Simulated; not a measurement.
# Charge state +1 of V_F (site 2) in K3LuF6 (P2_1/c), part 2 of 2

How does the lattice of K3LuF6 (P2_1/c) respond to V_F (site 2) at charge +1, and which states lie at the filling edge? The model is a cell of 60 host atoms with 1 F taken out.

Plane-wave PAW DFT, PBEsol and r2SCAN; relaxation and single points of a defect supercell at fixed charge in a uniform background.

So far: Starting point; Geometry, PBEsol.

### 3. Levels and charges at this geometry

Level of this step: plane-wave PAW DFT, PBEsol; single point of a charged defect supercell on the structure relaxed with PBEsol.

The relaxed structure is kept and the sampling changed to a 2×2×2 shifted mesh. This run also reports how far each state near the gap is spread.

The sampling is now a 2×2×2 shifted mesh.

File qp1.point/input.yaml:

```yaml
crystal:
  checkpoint: "../qp1.relax.run"
  host: checkpoint
total_charge: 1
basis:
  ecutwfc: 420
  xc_grid: 2
hamiltonian:
  xc: pbesol
kpoints:
  mp_grid: { grid: [2, 2, 2], shift: [0.5, 0.5, 0.5] }
scf:
  occupations: { method: fermi_dirac, width: 0.01 }
  max_iter: 80
output:
  forces: true
  eigenvalues: true
  charged_corrections:
    epsilon: [2.05, 2.05, 2.03]
    static_epsilon: [[8.0, 0.0, -3.17], [0.0, 7.7, 0.0], [-3.17, 0.0, 16.17]]
    defect_position: [0.348102, 0.591137, 0.221663]
  eigenstates: { localisation: true }
  populations: true
  band_densities: [{ bands: [v1, v1] }, { bands: [c1, c1] }]
  write_density: true
  write_potential: true
  volumetric_format: npy
checkpoint:
  read: "../qp1.relax.run"
  write: "../qp1.point.run"
  compress: false
  write_wavefunctions: false
  write_every: 100000
```

Command:

```console
> dft run input.yaml --threads 4 --pin off --max-ram 7536MiB --backend cpu --events-out ev --progress --plain --runs-dir out
```

Numbers of over 12 decimals in the logs are rounded to 6 here.

Output:

```text
[...]
crystal.checkpoint: the structure is that of <dir>, a `relax` run, at its step 9: its result, under pbesol at a charge of 1 e; 59 atoms read, 0 with a starting moment; crystal.structure_sha256 for this input is
Lu: projections on atomic orbitals take those of the free atom [Kr 4d10] 4f14 5s2 5p6 5d1 6s2, of charge +0.00 (hamiltonian.pseudopotentials.projection_atoms); the dataset's partial waves leave at most 5.1e-5 of an orbital's norm unspanned inside its sphere
[...]
Crystal: 59 atoms, lattice volume = 1085.110 Å³
Basis set: ecut = 420 eV, 21221 PW (Γ), exchange–correlation on 192×128×150 points (8 copies of the dense FFT grid, shifted against one another)
Bands: 337, of which v1, the nominal top of the filled ones, is band 278 counted from 1 (277 counted from 0)
Symmetry: 1 space group operations
[...]
k-points: 4 of 8 (time reversal used)
[...]
SCF iter   1: F=—  HF=-143074.426709 eV  |F-HF|=—  |Δ(HF+E_count)|=         —  Δρ=2.31e-5  dr2=1.51e-6  ethr=3.45e-7  ⟨swp⟩=5.8  Hψ=9073  notcnv=0
eigensolver tolerance schedule: the retry pair's looser diagonalisation over-reported the residual by 1270.52 of it (diagonalisation noise at 0.16 of the residual, at the tolerance the schedule requests for it); [...]
[...]
SCF iter   2: F=—  HF=-143074.426858 eV  |F-HF|=—  |Δ(HF+E_count)|=   1.49e-4  Δρ=1.13e-5  dr2=3.39e-7  ethr=2.71e-10  ⟨swp⟩=2.5  Hψ=2463  notcnv=0
SCF iter   3: F=-143074.426858 eV  HF=-143074.426858 eV  |F-HF|=1.39e-7  |Δ(HF+E_count)|=   5.35e-7  Δρ=5.14e-6  dr2=9.67e-8  ethr=1.80e-11  ⟨swp⟩=11.0  Hψ=12193  notcnv=0
SCF 1 converged in 3 iterations: F = -143074.426858 eV  dr2 = 9.67e-8
[...]
SCF converged after 3 iterations
Free energy (F): -143074.426858 eV
[...]
Internal energy: -143074.426858 eV  (E = F + TS)
E sigma→0 (E₀):  -143074.426858 eV
Fermi energy:    5.254114 eV
[...]
--- Forces (eV/Å), atoms counted from 1 ---
  atom   1  K      0.00358983    -0.00323612     0.00611993
  atom   2  K      0.00616783    -0.00160575     0.00202638
  [... 2 atoms left out ...]
  atom   5  K      0.00300804     0.00056353    -0.00242438
  [... 1 atom left out ...]
  atom   7  K      0.00280329     0.00426664    -0.00362775
  [... 5 atoms left out ...]
  atom  13  K     -0.00023790     0.00514013    -0.00168070
  [... 9 atoms left out ...]
  atom  23  Lu    -0.00049435     0.00588591     0.00375438
  [... 2 atoms left out ...]
  atom  26  F     -0.00219644     0.00093804    -0.00009791
  [... 5 atoms left out ...]
  atom  32  F      0.00213518     0.00156144    -0.00167598
  [... 1 atom left out ...]
  atom  34  F     -0.00409429    -0.00954479    -0.00685417
  [... 16 atoms left out ...]
  atom  51  F      0.00111604     0.00199165    -0.00215685
  [... 3 atoms left out ...]
  atom  55  F      0.00253182    -0.00244321     0.00472650
  [... 1 atom left out ...]
  atom  57  F     -0.00199241     0.00021740    -0.00000375
  [... 2 atoms left out ...]
  max |Σ_I F_I| component: 5.16e-5 eV/Å
--- Charged-cell corrections in eV (Makov–Payne, q = +1.000 e, ε = [2.050, 2.050, 2.030] of the electrons, [[8.000, 0.000, -3.170], [0.000, 7.700, 0.000], [-3.170, 0.000, 16.170]] with the ions) ---
[...]
F Makov-Payne    = n/a  (the rows are of the electrons' constant alone; dft place-levels tells what screens the charge)
[...]
--- Band table (eV) ---
[...]
[... further k-points left out ...]
--- Löwdin populations: 59 sites ---
  site symbol       q [e]
     0      K      8.1361
     1      K      8.1340
  [... 2 atoms left out ...]
     4      K      8.1271
  [... 1 atom left out ...]
     6      K      8.1243
  [... 5 atoms left out ...]
    12      K      8.1261
  [... 9 atoms left out ...]
    22     Lu     23.7419
  [... 2 atoms left out ...]
    25      F      7.5812
  [... 5 atoms left out ...]
    31      F      7.5602
  [... 1 atom left out ...]
    33      F      7.5631
  [... 16 atoms left out ...]
    50      F      7.5934
  [... 3 atoms left out ...]
    54      F      7.5498
  [... 1 atom left out ...]
    56      F      7.5425
  [... 2 atoms left out ...]
  spilling = 0.003039 (of n_electrons = 556.000000)
--- Band densities, each state counted as filled ---
  window                                       electrons  max residual (eV)  cut levels
  bands: [v1, v1]                               2.000000             2.8e-9           0
  bands: [c1, c1]                               2.000000             3.2e-4           0
```

It took 1.9 min on 4 threads of Arm Neoverse V1, shared host; peak memory 5.8 GiB; 7.4 min of CPU time.

Reading the cycles: dr2 is the Hartree energy of the density residual (eV), the measure of convergence; HF is the Harris–Foulkes estimate of the energy, which meets the free energy F at convergence.

Under PBEsol at a 2×2×2 shifted mesh the largest force component on this structure is 0.01 eV/Å.

States next to the filling edge at the first k-point, on the run's own zero (eigenstates.tsv). The participation number counts the atoms that a state is spread over, of 59; bands count from 0.

| spin | band | energy (eV) | occupation | participation | largest share on | share |
| --- | --- | --- | --- | --- | --- | --- |
| both | 272 | 2.479 | 2.00 | 3.4 | Lu22 | 0.49 |
| both | 273 | 2.486 | 2.00 | 2.7 | Lu24 | 0.60 |
| both | 274 | 2.503 | 2.00 | 3.4 | Lu24 | 0.49 |
| both | 275 | 2.511 | 2.00 | 3.2 | Lu21 | 0.50 |
| both | 276 | 2.527 | 2.00 | 1.8 | Lu21 | 0.73 |
| both | 277 | 2.551 | 2.00 | 1.8 | Lu21 | 0.73 |
| both | 278 | 8.060 | 0.00 | 20.2 | Lu23 | 0.10 |
| both | 279 | 8.780 | 0.00 | 45.2 | F27 | 0.03 |
| both | 280 | 9.171 | 0.00 | 26.1 | Lu23 | 0.09 |
| both | 281 | 9.680 | 0.00 | 18.5 | Lu23 | 0.12 |
| both | 282 | 9.835 | 0.00 | 36.2 | Lu23 | 0.08 |

Under PBEsol at the first k-point of a 2×2×2 shifted mesh, the highest filled state is spread over 2 of 59 atoms, and the lowest empty one, 5.51 eV above it, is spread over 20 of 59 atoms.

Valence electrons by atom (Löwdin), nearest atoms first, with the excess over far atoms of the same element, which can also hold differences between inequivalent host sites (the log counts sites from 0):

| atom | distance from the centre (Å) | electrons | excess |
| --- | --- | --- | --- |
| Lu23 | 2.34 | 23.742 | -0.059 |
| F55 | 2.47 | 7.550 | -0.032 |
| F57 | 2.59 | 7.542 | -0.039 |
| K5 | 2.73 | 8.127 | -0.004 |
| K7 | 2.83 | 8.124 | -0.006 |
| K13 | 2.86 | 8.126 | -0.005 |
| F32 | 2.88 | 7.560 | -0.022 |
| F34 | 2.92 | 7.563 | -0.019 |

Smooth density of the highest filled band in the bc plane at fractional x = 0.348, through the centre, with atoms of K and Lu and F within 0.45 Å of it.

Ten steps, logarithmic in the rise over the least value, from '_' (-0.14 × 1e-3 Å⁻³) to '@' (1.84 × 1e-3 Å⁻³), each cell a mean:
```
==================================================
==================================================
==================================================
==================================================
==================================================
==================================================
==================================================
==================================--==============
==================================================
==================================++==============
================##%%**==========--__==============
++==============##@@%%++========++++==========++**
@@++============++****++======--..--==========++@@
@@##++========================================++%%
**++++==========================================++
==================================================
==================================================
================================++++==============
==================================================
==================================================
==================================================
==================================================
==================================================
==================================================
```
Columns run along b (9.0 Å), rows up along c (10.8 Å). Atoms in or near the plane, at fractional coordinates: K at (0.17, 0.00), Lu at (0.67, 0.98), F at (0.75, 0.77), F at (0.98, 0.45), F at (0.36, 0.52), F at (0.44, 0.10).

Smooth density of the lowest empty band in the bc plane at fractional x = 0.348, through the centre, with atoms of K and Lu and F within 0.45 Å of it.

Ten steps, logarithmic in the rise over the least value, from '0' (0.000 Å⁻³) to '9' (0.072 Å⁻³), each cell a mean:
```
3311342134444435776212233
4331010134455555675334444
4332100123445556665444444
4332211112334454235324444
3322221111123343159732344
1111221111000122224422332
0210112211100101223433321
0220012222100110123333321
0000012222211000122332221
1111111221112211222222211
1112211134202222222221100
1012221047611333322221012
4101222113312344332221024
4201122233334555443221113
0001112345566666654322110
1111110245677777765321111
1222110135678888776421111
1222210135678888887642101
1122221124678999987653210
0111222112367899998754311
1001122211445899998754321
1000012222685579998631122
2113311333255135677521012
2213431234321036874211012
```
Columns run along b (9.0 Å), rows up along c (10.8 Å). Atoms in or near the plane, at fractional coordinates: K at (0.17, 0.00), Lu at (0.67, 0.98), F at (0.75, 0.77), F at (0.98, 0.45), F at (0.36, 0.52), F at (0.44, 0.10).

Valence density in the bc plane at fractional x = 0.348, through the centre, with atoms of K and Lu and F within 0.45 Å of it. It is the smooth field of the valence electrons, not physical close to the nuclei.

Ten steps, logarithmic in the rise over the least value, from '_' (0 e/Å³) to '@' (24 e/Å³), each cell a mean:
```
____::==++++==::__________..::**@@@@%%==........__
______::------..______________::++##**--..________
__________....__________________..----::..________
________________________________::--==--..________
________________________________::==##**==..______
::::..________________..::::..__..--**##++::____..
--====::..____________..------..__..::==--..____..
--====--..____________..::----::..______..______..
..------..____......____..::::::..________________
__........__..--==--::______..____________________
..__________..==####++::____________________..::::
==::__________--**##**--..__________________::==++
##==..________..::====::..__________________::++##
##++::____________......____________________..--**
----..________________________________________..::
__________......__________________________________
__________........______________________....______
____________......________________________..______
__________________________________________________
________________........__________________________
________________..--==--::________________________
__..::--::..____..==****==::..::::..__........____
__..==++++==::__..--++**==::--++**++::..::--::..__
__..==++**++==..__..::----::==##@@@@**::::::::::__
```
Columns run along b (9.0 Å), rows up along c (10.8 Å). Atoms in or near the plane, at fractional coordinates: K at (0.17, 0.00), Lu at (0.67, 0.98), F at (0.75, 0.77), F at (0.98, 0.45), F at (0.36, 0.52), F at (0.44, 0.10).

### 4. Single point on the relaxed structure, r2SCAN

r2SCAN on the same structure is run to see how far the result rests on the functional, though not on the errors that semilocal functionals share; the sampling changes too, to one point at (¼, ¼, ¼), so differences hold both changes. This run also reports how far each state near the gap is spread.

The sampling is now one point at (¼, ¼, ¼).

qp1.r2scan/input.yaml, as its differences from qp1.point/input.yaml of step 3:

```diff
@@ -5,8 +5,8 @@
 basis:
-  ecutwfc: 420
+  ecutwfc: 500
   xc_grid: 2
 hamiltonian:
-  xc: pbesol
+  xc: r2scan
 kpoints:
-  mp_grid: { grid: [2, 2, 2], shift: [0.5, 0.5, 0.5] }
+  mp_grid: { grid: [1, 1, 1], shift: [0.25, 0.25, 0.25] }
 scf:
@@ -28,4 +28,3 @@
 checkpoint:
-  read: "../qp1.relax.run"
-  write: "../qp1.point.run"
+  write: "../qp1.r2scan.run"
   compress: false
```

Output:

```text
[...]
Crystal: 59 atoms, lattice volume = 1085.110 Å³
Basis set: ecut = 500 eV, 27589 PW (Γ), exchange–correlation on 216×144×160 points (8 copies of the dense FFT grid, shifted against one another)
Bands: 337, of which v1, the nominal top of the filled ones, is band 278 counted from 1 (277 counted from 0)
Symmetry: 1 space group operations
[...]
k-points: 1
[...]
SCF iter   1: F=—  HF=-144680.605892 eV  |F-HF|=—  |Δ(HF+E_count)|=         —  Δρ=1.20e-2  dr2=1.28e0  dr2_τ=1.31e0  ethr=1.77e-3  ⟨swp⟩=6.0  Hψ=1264  notcnv=0  defer=13
[...]
SCF iter  11: F=-144681.172609 eV  HF=-144681.172609 eV  |F-HF|=2.04e-8  |Δ(HF+E_count)|=   2.34e-7  Δρ=2.20e-6  dr2=5.57e-8  dr2_τ=7.20e-9  ethr=1.80e-11  ⟨swp⟩=15.0  Hψ=2871  notcnv=0
SCF 1 converged in 11 iterations: F = -144681.172609 eV  dr2 = 5.57e-8
[...]
SCF converged after 11 iterations
[...]
[... 2 atoms left out ...]
  max |Σ_I F_I| component: 1.97e-3 eV/Å
[...]
--- Band table (eV) ---
[...]
--- Löwdin populations: 59 sites ---
  site symbol       q [e]
     0      K      8.1267
     1      K      8.1248
[...]
4      K      8.1179
  [... 1 atom left out ...]
     6      K      8.1154
[...]
12      K      8.1171
[...]
22     Lu     23.6374
[...]
25      F      7.6091
  [... 5 atoms left out ...]
    31      F      7.5893
  [... 1 atom left out ...]
    33      F      7.5919
  [... 16 atoms left out ...]
    50      F      7.6216
  [... 3 atoms left out ...]
    54      F      7.5780
  [... 1 atom left out ...]
    56      F      7.5713
  [... 2 atoms left out ...]
  spilling = 0.002750 (of n_electrons = 556.000000)
--- Band densities, each state counted as filled ---
  window                                       electrons  max residual (eV)  cut levels
  bands: [v1, v1]                               2.000000             3.0e-9           0
  bands: [c1, c1]                               2.000000             8.7e-5           0
[key lines of the parts left out:]
Free energy (F): -144681.172609 eV
Fermi energy:    5.284711 eV
```

Elapsed: 65 s, on 4 threads; peak memory 2.8 GiB; 4.2 min of CPU time.

Under r2SCAN at one point at (¼, ¼, ¼) the largest force component on this structure is 0.07 eV/Å.

Under r2SCAN at one point at (¼, ¼, ¼), the highest filled state is spread over 2 of 59 atoms, and the lowest empty one, 5.85 eV above it, is spread over 17 of 59 atoms.

Smooth density of the highest filled band in the bc plane at fractional x = 0.348, through the centre, with atoms of K and Lu and F within 0.45 Å of it.

Values in units of 1e-4 Å⁻³, 13 rows by 16 columns, each cell a mean:
```
 0.0  0.0  0.0  0.0  0.0  0.0  0.0  0.0  0.0  0.0  0.0  0.0  0.0  0.0  0.0  0.0
 0.0  0.0  0.0  0.0  0.0  0.0  0.0  0.0  0.0  0.0  0.0  0.0  0.0  0.0  0.0  0.0
 0.0  0.0  0.0  0.0  0.0  0.0  0.0  0.0  0.0  0.0  0.0  0.0  0.0  0.0  0.0  0.0
 0.0  0.0  0.0  0.0  0.0  0.0  0.0  0.0  0.0  0.0 -0.1  0.0  0.0  0.0  0.0  0.0
 0.0  0.0  0.0  0.0  0.0  0.0  0.0  0.0  0.0  0.0  0.0  0.0  0.0  0.0  0.0  0.0
 0.0  0.0  0.0  0.0  0.1  1.6  1.2  0.0  0.0  0.0 -0.3 -0.3  0.0  0.0  0.0  0.0
 1.2  0.0  0.0  0.0  0.0  1.9  3.3  0.2  0.0  0.0  0.0  0.2  0.0  0.0  0.1  1.7
 2.2  0.2  0.0  0.0  0.0  0.0  0.0  0.0  0.0  0.0  0.1  0.0  0.0  0.0  0.1  1.2
 0.1  0.0  0.0  0.0  0.0  0.0  0.0  0.0  0.0  0.0  0.0  0.0  0.0  0.0  0.0  0.0
 0.0  0.0  0.0  0.0  0.0  0.0  0.0  0.0  0.0  0.0  0.3  0.1  0.0  0.0  0.0  0.0
 0.0  0.0  0.0  0.0  0.0  0.0  0.0  0.0  0.0  0.0  0.0  0.0  0.0  0.0  0.0  0.0
 0.0  0.0  0.0  0.0  0.0  0.0  0.0  0.0  0.0  0.0  0.0  0.0  0.0  0.0  0.0  0.0
 0.0  0.0  0.0  0.0  0.0  0.0  0.0  0.0  0.0  0.0  0.0  0.0  0.0  0.0  0.0  0.0
```
Columns run along b (9.0 Å), rows up along c (10.8 Å). Atoms in or near the plane, at fractional coordinates: K at (0.17, 0.00), Lu at (0.67, 0.98), F at (0.75, 0.77), F at (0.98, 0.45), F at (0.36, 0.52), F at (0.44, 0.10).

From the caveats of place-levels on the PBEsol run of this state at a 2×2×2 shifted mesh, each cut to its opening words:

- charge +1: it parts from the run at its places by a charge that spreads by about 1.9 Å along one vector (1.5 Å or more is wide), by its potential at epsilon [2.05, 2.05, [...]
- charge +1: its displacements don't fall off away from the defect: farther atoms stand 0.094 Å off the host's places

### 5. What came out

* charge: +1
* total moment: none, the run has no spin polarisation
* energy gained in the first finished relaxation of this state as set up: 1.43 eV, from the randomly displaced start
* largest displacement from the ideal sites (PBEsol): 0.58 Å
* atoms nearest to the centre (PBEsol): Lu 2.34, F 2.47, F 2.59, K 2.73, K 2.83, K 2.86, F 2.88 Å
* highest filled state at the first k-point (PBEsol, 2×2×2 shifted mesh): spread over 2 of 59 atoms
* lowest empty state at the first k-point (PBEsol, 2×2×2 shifted mesh): 5.51 eV above it, spread over 20 of 59 atoms
* highest filled state at the first k-point (r2SCAN, one point at (¼, ¼, ¼)): spread over 2 of 59 atoms
* lowest empty state at the first k-point (r2SCAN, one point at (¼, ¼, ¼)): 5.85 eV above it, spread over 17 of 59 atoms

**Reading.** At charge +1 the cell relaxes by 1.43 eV from its start (a figure that depends in part on that start) in its first finished relaxation; after the last one (PBEsol) atoms stand up to 0.58 Å from the ideal sites; at the first k-point (PBEsol, 2×2×2 shifted mesh) the highest filled state is spread over 2 of 59 atoms and the lowest empty one lies 5.51 eV above it. place-levels (PBEsol) holds charge +1 at 0 μB, and puts (+1/0) at 4.68 eV above the valence top, with a gap of 5.65 eV. The energy fell by 1.429 eV from the randomly displaced start; against the sites as typed, F55 ends farthest off, by 0.58 Å. Against a neutral run at the same places, place-levels reads the difference in charge as wide (1.89 Å where it is widest against the cell, wide from 1.54 Å); the carrier so read can be that of either run. Keep in mind (PBEsol results): PBEsol makes the gap too small and tends to spread out bound carriers; spin–orbit coupling, which can matter with heavy atoms, is left out.

[Logs are printed without paths, hosts, clocks, repeated set-up lines and the standing remarks that a program may print on its own settings, such as how far it seeks lower states.]

[Hosts, paths, dates, database ids (printed as entryN), source tags and the programs' standing remarks are cut or masked in the printed files.]

[A defect's name tells the site on which it was built; relaxed atoms can leave that site.]

[For some hosts the program warned that the k-mesh of the response run may be too coarse for force constants and the static dielectric constant; such warnings are not shown here.]
